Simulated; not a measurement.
# Li2TiO3: complex band structure, part 2 of 2

How good a tunnel barrier is Li2TiO3, and along which direction does it leak most?

PBE DFT, plane waves, PAW files (the session's first sound run).

So far, gap on the k-mesh (eV): step 2 (the bulk crystal and its band edges) 2.12; step 3 (complex bands, plane (001), k-mesh 8×8×8) 2.09.

### 5. Decaying states in the gap, plane (010), k-mesh 11×11×11

Level of this step: PBE DFT, plane waves, PAW files; complex bands by layer matching along the plane's normal.

The same for the (010) plane, at (0, 0), (-0.5, -0.5) and (0.5, 0), to see how the decay depends on direction.

The input, input.yaml:

```yaml
crystal:
  lattice:
    - [9.07331, 0.0, 0.0]
    - [0.0, 2.947354, 0.0]
    - [4.536655, 1.473677, 1.993648]
  atoms:
    - { symbol: Li, position: [0.329996, 0.0, 0.0] }
    - { symbol: Li, position: [0.670004, 0.0, 0.0] }
    - { symbol: Ti, position: [0.0, 0.0, 0.0] }
    - { symbol: O, position: [0.5, 0.5, 0.0] }
    - { symbol: O, position: [0.852346, 0.5, 0.0] }
    - { symbol: O, position: [0.147654, 0.5, 0.0] }
kpoints:
  mp_grid: { grid: [11, 11, 11] }
scf:
  occupations: { method: fixed }
hamiltonian:
  xc: pbe
output:
  eigenvalues: true
  transmission:
    leads: [[0, 0]]
    kpoints: [[0.0, 0.0], [-0.5, -0.5], [0.5, 0.0]]
    e_range: [-1.0, 3.09]
    de: 0.08
```

Run with:

```bash
$ dft run input.yaml --threads 2 --pin off --max-ram 4096MiB --backend cpu --events-out ev --progress --plain --runs-dir out
```

Numbers of over 12 decimals in the logs are rounded to 6 here.

What it wrote:

```text
[...]
Crystal: 6 atoms, lattice volume = 53.315 Å³
Basis set: ecut = 420 eV, 1033 PW (Γ), FFT grids on a1+a2−2a3, a2, a3
Bands: 24, of which v1, the nominal top of the filled ones, is band 18 counted from 1 (17 counted from 0)
Symmetry: 8 space group operations
[...]
k-points: 216 of 1331
[...]
SCF iter   1: F=—  HF=-4619.662886 eV  |F-HF|=—  |Δ(HF+E_count)|=         —  Δρ=2.38e-3  dr2=1.72e-3  ethr=1.77e-3  ⟨swp⟩=3.9  Hψ=19857  notcnv=0  defer=762
[...]
SCF iter   8: F=-4619.662977 eV  HF=-4619.662977 eV  |F-HF|=8.31e-10  |Δ(HF+E_count)|=   9.05e-8  Δρ=4.04e-6  dr2=5.86e-9  ethr=2.78e-10  ⟨swp⟩=7.7  Hψ=16266  notcnv=0
SCF 1 converged in 8 iterations: F = -4619.662977 eV  dr2 = 5.86e-9
[...]
transmission: 3 of 9 steps passed
transmission: 6 of 9 steps passed
transmission: 9 of 9 steps passed
SCF converged after 8 iterations
Free energy (F): -4619.662977 eV
[...]
Internal energy: -4619.662977 eV  (E = F + TS)
E sigma→0 (E₀):  -4619.662977 eV
Fermi energy:    6.957528 eV
[...]
--- Band table (eV; the first three rows and the last of 216) ---
  k-point 0: bands = [... 14 lower, 5.9856, 6.7105, 6.7106, 6.9513, 9.6106, 9.7728, 10.3667, 11.6126, ... 2 higher]
  k-point 1: bands = [... 14 lower, 5.9711, 6.0520, 6.5533, 6.6641, 9.6606, 10.1807, 10.6001, 12.3126, ... 2 higher]
  k-point 2: bands = [... 14 lower, 5.9400, 6.1918, 6.2328, 6.4703, 9.6479, 10.8227, 11.0435, 13.0633, ... 2 higher]
  k-point 215: bands = [... 14 lower, 5.2976, 5.6361, 5.7390, 6.2021, 9.0923, 10.0419, 10.6041, 11.7427, ... 2 higher]
--- Transmission ---
  basis      : 227 plane waves across, 3 finite elements along
  points     : 3, as listed
[...]
crystal 0  : Li2Ti1O3, at the sites [0, 0], period 1.9936 Å: whole cells are its period
[...]
channels       : 0.000000e0 a spin
[...]
slowest decay  : 0.2586 /Å at (0.0000, 0.0000)
```

Run time: 2 min. Hardware: 2 threads of AMD EPYC 7R43, shared host; peak memory 0.77 GiB; 2.5 min of CPU time.

Numbers from this step:

```yaml
free_energy: -4619.6630 eV
gap_on_the_k_mesh: 2.109 eV
level_to_which_the_leads_are_filled: 1.055 eV from the Fermi level
decay_constant_at_the_filling_level_zone_centre: 0.2586 Å⁻¹
decay_constant_at_the_filling_level_slowest_listed_point: 0.2586 Å⁻¹
```

K parallel (0, 0); values up to 1.5 1/Å, a degenerate pair printed once or twice; energies at which all values exceed this have no row. Table of Im kz of the slowest decaying states by energy, zero at the highest filled level on the SCF mesh:

| energy (eV) | decay 1 (Å⁻¹) | decay 2 (Å⁻¹) | decay 3 (Å⁻¹) | decay 4 (Å⁻¹) |
| --- | --- | --- | --- | --- |
| -1.0000 | 0.207 | 0.868 | 1.05 | 1.15 |
| -0.7600 | 0.878 | 0.968 | 1.08 | 1.14 |
| -0.5200 | 0.106 | 0.889 | 1.11 | 1.12 |
| -0.2800 | 0.164 | 0.898 | 1.10 | 1.13 |
| -0.0400 | 0.0532 | 0.128 | 0.201 | 0.297 |
| 0.2800 | 0.191 | 0.231 | 0.231 | 0.233 |
| 0.5200 | 0.220 | 0.251 | 0.289 | 0.290 |
| 0.7600 | 0.240 | 0.264 | 0.322 | 0.323 |
| 1.0000 | 0.255 | 0.273 | 0.340 | 0.341 |
| 1.2400 | 0.265 | 0.279 | 0.346 | 0.348 |
| 1.4800 | 0.271 | 0.282 | 0.344 | 0.345 |
| 1.7200 | 0.273 | 0.281 | 0.332 | 0.334 |
| 1.9600 | 0.270 | 0.272 | 0.312 | 0.313 |
| 2.2800 | 0.190 | 0.254 | 0.265 | 0.267 |
| 2.5200 | 0.207 | 0.210 | 0.210 | 0.341 |
| 2.7600 | 0.0943 | 0.0992 | 0.297 | 0.308 |
| 3.0000 | 0.291 | 0.334 | 0.362 | 0.469 |

K parallel (-0.5, -0.5); values up to 1.5 1/Å, a degenerate pair printed once or twice; energies at which all values exceed this have no row. Table of Im kz of the slowest decaying states by energy, zero at the highest filled level on the SCF mesh:

| energy (eV) | decay 1 (Å⁻¹) | decay 2 (Å⁻¹) | decay 3 (Å⁻¹) | decay 4 (Å⁻¹) |
| --- | --- | --- | --- | --- |
| -1.0000 | 0.117 | 0.156 | 0.395 | 0.409 |
| -0.7600 | 0.0405 | 0.197 | 0.517 | 0.537 |
| -0.5200 | 0.192 | 0.227 | 0.578 | 0.621 |
| -0.2800 | 0.0643 | 0.245 | 0.250 | 0.613 |
| -0.0400 | 0.237 | 0.268 | 0.275 | 0.633 |
| 0.2800 | 0.286 | 0.295 | 0.342 | 0.644 |
| 0.5200 | 0.297 | 0.300 | 0.398 | 0.644 |
| 0.7600 | 0.298 | 0.305 | 0.444 | 0.637 |
| 1.0000 | 0.288 | 0.310 | 0.483 | 0.625 |
| 1.2400 | 0.269 | 0.314 | 0.518 | 0.607 |
| 1.4800 | 0.240 | 0.316 | 0.550 | 0.583 |
| 1.7200 | 0.197 | 0.315 | 0.553 | 0.578 |
| 1.9600 | 0.123 | 0.313 | 0.517 | 0.605 |
| 2.2800 | 0.306 | 0.454 | 0.638 | 0.990 |
| 2.5200 | 0.299 | 0.391 | 0.661 | 1.01 |
| 2.7600 | 0.288 | 0.306 | 0.683 | 1.04 |
| 3.0000 | 0.162 | 0.272 | 0.705 | 1.05 |

K parallel (0.5, 0); values up to 1.5 1/Å, a degenerate pair printed once or twice; energies at which all values exceed this have no row. Table of Im kz of the slowest decaying states by energy, zero at the highest filled level on the SCF mesh:

| energy (eV) | decay 1 (Å⁻¹) | decay 2 (Å⁻¹) | decay 3 (Å⁻¹) | decay 4 (Å⁻¹) |
| --- | --- | --- | --- | --- |
| -1.00 | 0.0314 | 0.134 | 0.236 | 0.898 |
| -0.84 | 0.146 | 0.881 | 1.11 | 1.18 |
| -0.68 | 0.0380 | 0.370 | 0.856 | 1.09 |
| -0.52 | 0.555 | 0.816 | 1.08 | 1.25 |
| -0.36 | 0.0842 | 0.732 | 1.06 | 1.28 |
| -0.20 | 0.141 | 0.766 | 1.05 | 1.30 |
| -0.04 | 0.159 | 0.175 | 0.793 | 1.03 |
| 0.12 | 0.163 | 0.199 | 0.255 | 0.815 |
| 0.28 | 0.218 | 0.232 | 0.320 | 0.834 |
| 0.44 | 0.233 | 0.275 | 0.370 | 0.850 |
| 0.60 | 0.245 | 0.303 | 0.412 | 0.864 |
| 0.76 | 0.255 | 0.323 | 0.448 | 0.876 |
| 0.92 | 0.263 | 0.336 | 0.481 | 0.888 |
| 1.16 | 0.272 | 0.346 | 0.523 | 0.877 |
| 1.32 | 0.276 | 0.347 | 0.549 | 0.850 |
| 1.48 | 0.278 | 0.344 | 0.573 | 0.822 |
| 1.64 | 0.279 | 0.338 | 0.595 | 0.792 |
| 1.80 | 0.277 | 0.327 | 0.616 | 0.760 |
| 1.96 | 0.273 | 0.312 | 0.637 | 0.728 |
| 2.12 | 0.265 | 0.292 | 0.657 | 0.694 |
| 2.28 | 0.248 | 0.266 | 0.661 | 0.677 |
| 2.44 | 0.194 | 0.231 | 0.667 | 0.700 |
| 2.60 | 0.182 | 0.520 | 0.730 | 0.955 |
| 2.76 | 0.0968 | 0.366 | 0.482 | 0.531 |
| 2.92 | 0.324 | 0.434 | 0.659 | 0.857 |
| 3.08 | 0.304 | 0.368 | 0.701 | 0.927 |

At the listed wavevectors the last open channel is at -0.04 eV and the next at +2.12 eV on the grid. At +1.08 eV, the grid energy nearest the filling level (the middle of the gap on the SCF mesh), the slowest state at the listed wavevectors decays with κ = 0.259 Å⁻¹, its amplitude falling by e over 3.9 Å; the first such run, plane (001), gave 0.348 Å⁻¹.

### 6. Summary of results

```
band gap                                         : 2.09 eV
least decay constant at mid-gap, normal to (001) : 0.348 Å⁻¹
least decay constant at mid-gap, normal to (010) : 0.259 Å⁻¹
least decay constant on a mesh, normal to (001)  : 0.350 Å⁻¹
```

With PBE, the slowest decay at the wavevectors tried is κ = 0.259 Å⁻¹, normal to (010). Through such a film the transmission near mid-gap falls as exp(−2κd), a factor of ten every 4.5 Å. The decay depends on direction: 1.3 times faster normal to (001). A free electron under a barrier of half the gap would need a mass of 0.24 mₑ to decay at this rate. A semilocal functional narrows gaps, so real decay constants are likely larger.

[Logs are printed without paths, hosts, clocks, repeated set-up lines and the standing remarks that a program may print on its own settings, such as how far it seeks lower states.]

[Hosts, paths, dates, database ids (printed as entryN), source tags and the programs' standing remarks are cut or masked in the printed files.]
